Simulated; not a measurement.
# H_F (−1) in a 80-atom cell of BaLiF3 (Pm-3m), part 2 of 2

How does the lattice of BaLiF3 (Pm-3m) respond to H_F at charge −1, and which states lie at the filling edge? The model is a cell of 80 host atoms with 1 F taken out and 1 H put in.

Plane-wave PAW DFT, PBEsol; relaxation and single points of a defect supercell at fixed charge in a uniform background.

So far: Starting point; Relaxing the atoms, PBEsol.

### 3. Single point

Level of this step: plane-wave PAW DFT, PBEsol; single point of a charged defect supercell on the structure relaxed with PBEsol.

Defect states can disperse in a cell of this size, so the energy is taken again at a 2×2×2 shifted mesh, on the relaxed structure. This run also reports how far each state near the gap is spread, and the spin density at the nuclei.

The sampling is now a 2×2×2 shifted mesh.

qm1_M1.point/input.yaml

```yaml
crystal:
  checkpoint: "../qm1_M1.relax.run"
  host: checkpoint
total_charge: -1
basis:
  ecutwfc: 420
  xc_grid: 2
hamiltonian:
  xc: pbesol
kpoints:
  mp_grid: { grid: [2, 2, 2], shift: [0.5, 0.5, 0.5] }
magnetization:
  spin_polarized: true
  initial_magnetization: 1
  spin_locking: { lock_magnetization: hard }
scf:
  occupations: { method: fermi_dirac, width: 0.01 }
  max_iter: 80
output:
  forces: true
  eigenvalues: true
  charged_corrections:
    epsilon: 2.69
    static_epsilon: 15.66
    defect_position: [0.5, 0.25, 0.75]
  eigenstates: { localisation: true }
  populations: true
  efg: {}
  band_densities: [{ bands: [v1, v1] }, { bands: [c1, c1] }]
  write_density: true
  write_potential: true
  volumetric_format: npy
  elf: true
checkpoint:
  read: "../qm1_M1.relax.run"
  write: "../qm1_M1.point.run"
  compress: false
  write_wavefunctions: false
  write_every: 100000
```

Started as:

```sh
> dft run input.yaml --threads 4 --pin off --max-ram 7536MiB --backend cpu --events-out ev --progress --plain --runs-dir out
```

Numbers of over 12 decimals in the logs are rounded to 6 here.

What it wrote:

```text
[...]
crystal.checkpoint: the structure is that of <dir>, a `relax` run, at its step 5: its result, under pbesol at a charge of -1 e; 80 atoms read, 0 with a starting moment; crystal.structure_sha256 for this input is
Ba: output.efg is read without spin–orbit coupling, which moves field gradients at and beside such atoms by some per cent and up to a factor of two; PAW files take it under magnetization.noncollinear and magnetization.spin_orbit
[...]
Crystal: 80 atoms, lattice volume = 992.541 Å³
Basis set: ecut = 420 eV, 19579 PW (Γ), exchange–correlation on 150×150×150 points (8 copies of the dense FFT grid, shifted against one another)
Bands: 350, of which v1, the nominal top of the filled ones, is band 270 counted from 1 (269 counted from 0)
Symmetry: 1 space group operations
[...]
k-points: 4 of 8 (time reversal used)
[...]
Stability of the state it starts from, as read at its close in the collinear treatment: not read negative (Ritz values of 1 − χ₀K, real part plus size of imaginary part, from 1.1 to 1.4, by its mixing steps under no symmetry); [...]
Starting moments: Σ|m| = 1 μB on 80 of 80 sites; this step starts from the density that it was given
[...]
iter 1 solved again at ethr=3.92e-6 eV; its pass at ethr=3.10e-3 eV (dr2=2.11e-2 eV) is discarded
[...]
SCF iter   8: F=-134819.701565 eV  HF=-134819.701565 eV  |F-HF|=5.73e-9  |Δ(HF+E_count)|=   7.59e-8  Δρ=9.77e-7 (↑7.59e-7 ↓9.77e-7)  dr2=1.62e-8  dr2_m=3.97e-10  M=1.000 μB ∫|m|=1.056 μB  ethr=1.86e-11  ⟨swp⟩=13.4  Hψ=19905  notcnv=0
SCF 1 converged in 8 iterations: F = -134819.701565 eV  dr2 = 1.62e-8
[...]
SCF converged after 8 iterations
[...]
Magnetization: 1.0000 μB (270.0000 up, 269.0000 down)
Absolute magnetization: 1.0661 μB (∫|ρ↑−ρ↓|, with the PAW one-centre terms)
[...]
Per-site moments (μB) at R_I (Å): [(0.017306, 1.154021), (0.017490, 1.153349), (-1.380635491733556e-7, 0.816158), [... 77 left out ...]
Free energy (F): -134819.701565 eV
[...]
Internal energy: -134819.698251 eV  (E = F + TS)
E sigma→0 (E₀):  -134819.699908 eV
Entropy (-TS):   -0.003314 eV (-0.041 meV/atom)
Fermi energy:    11.955183 (↑ 12.075024, ↓ 9.503480) eV
[...]
--- Forces (eV/Å), atoms counted from 1 ---
  atom   1  Ba    -0.00027473     0.00064666    -0.00122741
  atom   2  Ba    -0.00619565    -0.00059464    -0.00363484
  [... 5 atoms left out ...]
  atom   8  F      0.00950520    -0.00194429    -0.00403548
  [... 3 atoms left out ...]
  atom  12  Ba     0.00403476     0.01635146     0.01568544
  [... 1 atom left out ...]
  atom  14  Li    -0.02030617    -0.00096687    -0.00109584
  [... 25 atoms left out ...]
  atom  40  F      0.00913325    -0.00396239    -0.00169926
  [... 8 atoms left out ...]
  atom  49  F      0.01120680     0.00716620     0.00249628
  [... 3 atoms left out ...]
  atom  53  Li     0.01982994     0.00138585     0.00135986
  [... 1 atom left out ...]
  atom  55  H      0.00081754    -0.00132160    -0.00041444
  [... 1 atom left out ...]
  atom  57  F     -0.01061263    -0.00244683    -0.00663120
  [... 1 atom left out ...]
  atom  59  F     -0.01213435    -0.00649543    -0.00313081
  [... 17 atoms left out ...]
  atom  77  F      0.01248867     0.00401385     0.00691849
  [... 3 atoms left out ...]
  max |Σ_I F_I| component: 3.23e-6 eV/Å
--- PAW observables at the nuclei: V_zz in 10²¹ V/m², potentials from the cell's mean, atoms counted from 1 ---
  [... 14 lines on atoms farther from the defect left out ...]
  atom   8  F  V_zz =    -0.726565   η = 0.4473   by run symmetry: allowed
            electrostatic potential = -740.515571 V   contact ρ = 3109.040668 e/Å³   contact ρ_s (e/Å³): all electrons +0.054264, valence +0.055644
  [... 6 lines on atoms farther from the defect left out ...]
  atom  12  Ba V_zz =    +0.520583   η = 0.5824   by run symmetry: allowed
[...]
atom  14  Li V_zz =    -0.002395   η = 0.0721   by run symmetry: allowed
[...]
atom  40  F  V_zz =    -0.726711   η = 0.4472   by run symmetry: allowed
[...]
atom  49  F  V_zz =    -0.723218   η = 0.4346   by run symmetry: allowed
[...]
atom  53  Li V_zz =    -0.002500   η = 0.0877   by run symmetry: allowed
[...]
atom  55  H  V_zz =    +0.123998   η = 0.0289   by run symmetry: allowed
[...]
atom  57  F  V_zz =    -0.723449   η = 0.4347   by run symmetry: allowed
[...]
atom  59  F  V_zz =    -0.722575   η = 0.4343   by run symmetry: allowed
[...]
atom  77  F  V_zz =    -0.722460   η = 0.4353   by run symmetry: allowed
[...]
--- Charged-cell corrections in eV (Makov–Payne, q = -1.000 e, ε = 2.690 of the electrons, 15.660 with the ions) ---
[...]
E_corr1          = +0.774985  (monopole, q²α_M/2εL)
  F Makov-Payne    = n/a  (the rows are of the electrons' constant alone; dft place-levels tells what screens the charge)
[...]
--- Band table (eV; the first three rows and the last of 8) ---
[...]
[... further k-points left out ...]
--- Löwdin populations: 80 sites ---
  site symbol       q [e]    m [muB]
     0     Ba      8.1547     0.0006
     1     Ba      8.1548     0.0007
  [... 5 atoms left out ...]
     7      F      7.7480    -0.0006
  [... 3 atoms left out ...]
    11     Ba      8.1718     0.0014
  [... 1 atom left out ...]
    13     Li      2.3266     0.0006
  [... 25 atoms left out ...]
    39      F      7.7480    -0.0006
  [... 8 atoms left out ...]
    48      F      7.7480    -0.0005
  [... 3 atoms left out ...]
    52     Li      2.3266     0.0006
  [... 1 atom left out ...]
    54      H      1.6261    -0.0010
  [... 1 atom left out ...]
    56      F      7.7480    -0.0005
  [... 1 atom left out ...]
    58      F      7.7480    -0.0005
  [... 17 atoms left out ...]
    76      F      7.7480    -0.0005
  [... 3 atoms left out ...]
  spilling = 0.010719 (of n_electrons = 539.000000)
--- Band densities, each state counted as filled ---
  window                                       electrons  max residual (eV)  cut levels
  bands: [v1, v1]                    1.000000 + 1.000000             1.8e-4           0
  bands: [c1, c1]                    1.000000 + 1.000000             2.8e-4           0
```

Wall time 4.8 min (4 threads of Arm Neoverse V1, shared host); peak memory 5.5 GiB.

Under PBEsol at a 2×2×2 shifted mesh the largest force component on this structure is 0.02 eV/Å.

States next to the filling edge at the first k-point, on the run's own zero (eigenstates.tsv). The participation number counts the atoms that a state is spread over, of 80; bands count from 0.

| spin | band | energy (eV) | occupation | participation | largest share on | share |
| --- | --- | --- | --- | --- | --- | --- |
| down | 263 | 4.822 | 1.00 | 44.3 | F65 | 0.03 |
| down | 264 | 4.838 | 1.00 | 39.7 | F65 | 0.06 |
| down | 265 | 4.840 | 1.00 | 46.6 | F7 | 0.03 |
| down | 266 | 4.925 | 1.00 | 47.9 | F25 | 0.03 |
| down | 267 | 4.925 | 1.00 | 49.1 | F30 | 0.03 |
| down | 268 | 7.118 | 1.00 | 2.0 | H55 | 0.70 |
| down | 269 | 11.835 | 0.00 | 44.4 | Ba51 | 0.03 |
| down | 270 | 11.870 | 0.00 | 44.4 | Ba1 | 0.04 |
| down | 271 | 12.863 | 0.00 | 21.2 | Ba12 | 0.11 |
| down | 272 | 12.909 | 0.00 | 25.6 | H55 | 0.08 |
| down | 273 | 13.066 | 0.00 | 39.4 | Ba62 | 0.05 |
| up | 265 | 4.839 | 1.00 | 46.5 | F7 | 0.03 |
| up | 266 | 4.924 | 1.00 | 47.8 | F25 | 0.03 |
| up | 267 | 4.925 | 1.00 | 49.1 | F30 | 0.03 |
| up | 268 | 7.105 | 1.00 | 2.0 | H55 | 0.70 |
| up | 269 | 11.730 | 1.00 | 44.5 | Ba51 | 0.03 |
| up | 270 | 11.755 | 1.00 | 44.5 | Ba1 | 0.04 |
| up | 271 | 12.772 | 0.00 | 21.8 | Ba12 | 0.11 |
| up | 272 | 12.813 | 0.00 | 26.0 | H55 | 0.08 |
| up | 273 | 12.968 | 0.00 | 37.6 | Ba62 | 0.06 |
| up | 274 | 12.969 | 0.00 | 39.4 | Ba62 | 0.05 |
| up | 275 | 13.066 | 0.00 | 45.3 | Ba51 | 0.04 |

Valence electrons by atom (Löwdin), nearest atoms first, with the excess over far atoms of the same element, which can also hold differences between inequivalent host sites (the log counts sites from 0):

| atom | distance from the centre (Å) | electrons | excess |
| --- | --- | --- | --- |
| H55 | 0.00 | 1.626 | - |
| Li14 | 2.00 | 2.327 | 0.021 |
| Li53 | 2.00 | 2.327 | 0.021 |
| F8 | 2.79 | 7.748 | 0.001 |
| F40 | 2.79 | 7.748 | 0.001 |
| F77 | 2.79 | 7.748 | 0.001 |
| F49 | 2.79 | 7.748 | 0.001 |
| F59 | 2.79 | 7.748 | 0.001 |

The atoms' spheres hold 0.27 of the 1 μB, none over 0.02 μB.

Contact couplings A = (2/3) μ0 ge μB gN μN ρs / (2S h), for each element's most abundant magnetic isotope:

```
atom  isotope  distance from the centre (Å)  contact spin density (e/Å³)  A (MHz)
 F65      19F                          5.60                       0.0898     56.0
 F66      19F                          6.85                       0.0641     40.0
 F16      19F                          6.86                       0.0640     39.9
 F15      19F                          5.60                       0.0586     36.5
 F56      19F                          3.96                       0.0585     36.5
 F26      19F                          3.96                       0.0585     36.5
  F6      19F                          3.96                       0.0584     36.4
 F46      19F                          3.96                       0.0583     36.4
 F36      19F                          3.96                       0.0583     36.4
 F76      19F                          3.96                       0.0583     36.4
```

Electrostatic potential energy in the ac plane at fractional y = 0.250, through the centre, with atoms of Ba and F and H within 0.45 Å of it. With pseudopotentials it is smooth inside the atoms' cores, unlike the true potential.

Values in eV, 13 rows by 16 columns, each cell a mean:
```
-17   6  11   2 -18   6  11   2 -18   6  11   2 -18   6  11   2
 12  10   3  -1   7  11  12  11  12  10   3  -1   7  11  11  11
 -5   9 -10 -29 -23   1  11   5   6   9 -10 -30 -23   1  10 -13
-27   5   2 -24 -33 -18   7   6  -7  11   2 -24 -33 -18   7  -6
 10  11  11   5  -8  -6   7  12  12  12  11   5  -8  -6   7  11
  4  11  11  -4   3  10  10  -4   4  11  11  -4   3  10  10  -4
-29   6  11 -15 -30   6  11 -15 -29   6  11 -15 -29   7  11 -15
  4   9   9   8   3  10  11  11   4   9   9   8   3  10  11  11
 10   9  -6 -17  -6   8  11   5  10   9  -6 -17  -6   8  11   5
-25   7  -6 -32 -33 -10   9 -21 -25   7  -6 -32 -33 -10   9 -21
 -6   8   8  -9 -25 -16   6   8  -6   8   8  -9 -25 -17   6   8
 11  11  11   9   6   5   9  10  11  11  11   9   6   5   9  10
-15  10  10 -20 -15  10  11 -20 -15  10  10 -20 -15  10  11 -20
```
Columns run along a (11.2 Å; values clipped at the 3rd and 97th percentile), rows up along c (11.2 Å). Atoms in or near the plane, at fractional coordinates: Ba at (0.25, 0.25), F at (0.00, 0.25), F at (0.25, 0.00), F at (0.00, 0.00), Ba at (0.25, 0.75), F at (0.00, 0.75), F at (0.25, 0.50), F at (0.00, 0.50), Ba at (0.75, 0.25), F at (0.50, 0.25), F at (0.75, 0.00), F at (0.50, 0.00), Ba at (0.75, 0.75), H at (0.50, 0.75) and more.

ELF of down spins in the ac plane at fractional y = 0.250, through the centre, with atoms of Ba and F and H within 0.45 Å of it. It is the smooth field of the valence electrons, not physical close to the nuclei.

Ten even steps from '0' (0.29 × 1e-1) to '9' (9.99 × 1e-1), each cell a mean:
```
6773026767720377676104767740157
6763001467620036775100367740014
1210133112200001221023211210000
2001588852002675100378874100354
7511786577404999841487568611577
5751484016832899983277103861476
6773168314862399997148621783157
6763015877872037997103787884014
1221000257740001232000146752000
2000145310001354100025421100244
7510267774003777630057776201577
5751167567402675673037657610476
6773026767720377676104767740157
6763001467620025775100367740014
1220133112200000121023211210000
2001588852001453100378874100354
7511786578303777630487568611577
5751484016821675672177103861476
6773168314861377675138621783157
6763015877872025775103787884014
1221000257740000221000146752000
2000145310001353100025421100244
7510267774003777630057775201577
5751167567402675673037657610476
```
Columns run along a (11.2 Å), rows up along c (11.2 Å). Atoms in or near the plane, at fractional coordinates: Ba at (0.25, 0.25), F at (0.00, 0.25), F at (0.25, 0.00), F at (0.00, 0.00), Ba at (0.25, 0.75), F at (0.00, 0.75), F at (0.25, 0.50), F at (0.00, 0.50), Ba at (0.75, 0.25), F at (0.50, 0.25), F at (0.75, 0.00), F at (0.50, 0.00), Ba at (0.75, 0.75), H at (0.50, 0.75) and more.

ELF in the ac plane at fractional y = 0.250, through the centre, with atoms of Ba and F and H within 0.45 Å of it. It is the smooth field of the valence electrons, not physical close to the nuclei.

Ten even steps from '_' (0.29 × 1e-1) to '@' (9.99 × 1e-1), each cell a mean:
```
**####--__::**##**####::__--####**##**..__==##**####==__..++##
**##**::____..==**##**::____::**####++..____--**####==____..==
..::..__..----....::::________..::::..__::--::....::..________
::____..++%%%%%%++::____::**##++..____--##%%%%##==..____--++==
##++....##%%**++####==__==@@@@@@%%--..==%%##++**%%**....++####
++##++..==%%==__..**%%--::%%@@@@@@%%--::####..__--%%++..==##**
**####--..**%%--..==%%**..--@@@@@@@@##..==%%**::..##%%--..++##
**##**--__..++%%####%%##::__--##@@@@##..__--##%%##%%%%==__..==
..::::..______::++####==______..::--::______..--**##++::______
::______..==++--..______..--++==..______::++==::..______::====
##++..__::**######==____--######**--____++######++::__..++####
++##++....**##++**##==__::**##++**##--__--##**++##**..__==##**
**####--__::**##**####::__--####**##**..__==##**####==__..++##
**##**--____..==**##**::____::++####==..____--**####==____..==
..::::__..----....::::__________..::..__::--::....::..________
::____..++%%%%%%++::____..==++--..____--##%%%%##==..____--++==
##++....##%%**++####--__--######**--__==%%##++**%%**....++####
++##++..==%%==__..**%%::..**##++**##::..####..__--%%++..==##**
**####--..**%%--..==%%**..--####**##++..--%%**::..##%%--..++##
**##**--__..++%%####%%##::__::++####++..__--##%%##%%%%==__..==
..::::..______::++##**==________::::..______..==**##++::______
::______..==++--..______..--++--..______::++==::..______::====
##++..__::**######==____--######**--____++######++::__..++####
++##++....**##++**##==__::**##++**##--__--####++##**..__==##**
```
Columns run along a (11.2 Å), rows up along c (11.2 Å). Atoms in or near the plane, at fractional coordinates: Ba at (0.25, 0.25), F at (0.00, 0.25), F at (0.25, 0.00), F at (0.00, 0.00), Ba at (0.25, 0.75), F at (0.00, 0.75), F at (0.25, 0.50), F at (0.00, 0.50), Ba at (0.75, 0.25), F at (0.50, 0.25), F at (0.75, 0.00), F at (0.50, 0.00), Ba at (0.75, 0.75), H at (0.50, 0.75) and more.

From the caveats of place-levels on the PBEsol run of this state at a 2×2×2 shifted mesh, each cut to its opening words:

- charge −1 (1 μB): it parts from the run at its places by a charge that spreads by about 4.4 Å along one vector (1.6 Å or more is wide), by its potential at epsilon 2.69, taken [...]
- charge −1 (1 μB): a band-filling correction moves a carrier to the host's band edge, which changes its energy by -0.454 eV
- charge −1 (1 μB): its moments are held at its close (magnetization.spin_locking), by a field of 0.120 eV a Bohr magneton, and its energy and levels are of the state that this [...]

### 4. Summary of results

```
charge                                                                 : −1
total moment                                                           : 1.00 μB, locked in the input
energy gained in the first finished relaxation of this state as set up : 0.44 eV, from the randomly displaced start
largest displacement from the ideal sites                              : 0.02 Å
neighbours of H55                                                      : Li 2.00, Li 2.00, F 2.79, F 2.79, F 2.79, F 2.79, F 2.79, F 2.79, F 2.79, F 2.79, Ba 2.80, Ba 2.80, Ba 2.80, Ba 2.80 Å
move of H55 off its site                                               : 0.00 Å
states at the filling edge                                             : filled in part
```

What this shows: At charge −1 the cell relaxes by 0.44 eV from its start (a figure that depends in part on that start) in its first finished relaxation; after the last one (PBEsol) atoms stand up to 0.02 Å from the ideal sites. place-levels (PBEsol) holds charge −1 at 1 μB, and puts (0/−1) at 6.62 eV (with band filling) above the valence top, with a gap of 6.62 eV. The energy fell by 0.443 eV from the randomly displaced start; against the sites as typed, Li14 ends farthest off, by 0.02 Å, once the mean shift is taken out. Against a neutral run at the same places, place-levels reads the difference in charge as wide (4.42 Å where it is widest against the cell, wide from 1.58 Å); the carrier so read can be that of either run. Under PBEsol at a 2×2×2 shifted mesh, some levels at the filling edge are filled in part, under a smearing of 0.01 eV. Under PBEsol at a 2×2×2 shifted mesh, the place-levels run that reads this state adds a band-filling term of -0.45 eV, which it does where it finds carriers beyond a band edge of the host. Under PBEsol the spin or a carrier reads as spread out; as far as it is, those hyperfine couplings shrink as the cell grows and aren't those of a centre alone. What this leaves open: PBEsol makes the gap too small and tends to spread out bound carriers; spin–orbit coupling, which can matter with heavy atoms, is left out.

[Logs are printed without paths, hosts, clocks, repeated set-up lines and the standing remarks that a program may print on its own settings, such as how far it seeks lower states.]

[Hosts, paths, dates, database ids (printed as entryN), source tags and the programs' standing remarks are cut or masked in the printed files.]

[A defect's name tells the site on which it was built; relaxed atoms can leave that site.]

[For some hosts the program warned that the k-mesh of the response run may be too coarse for force constants and the static dielectric constant; such warnings are not shown here.]
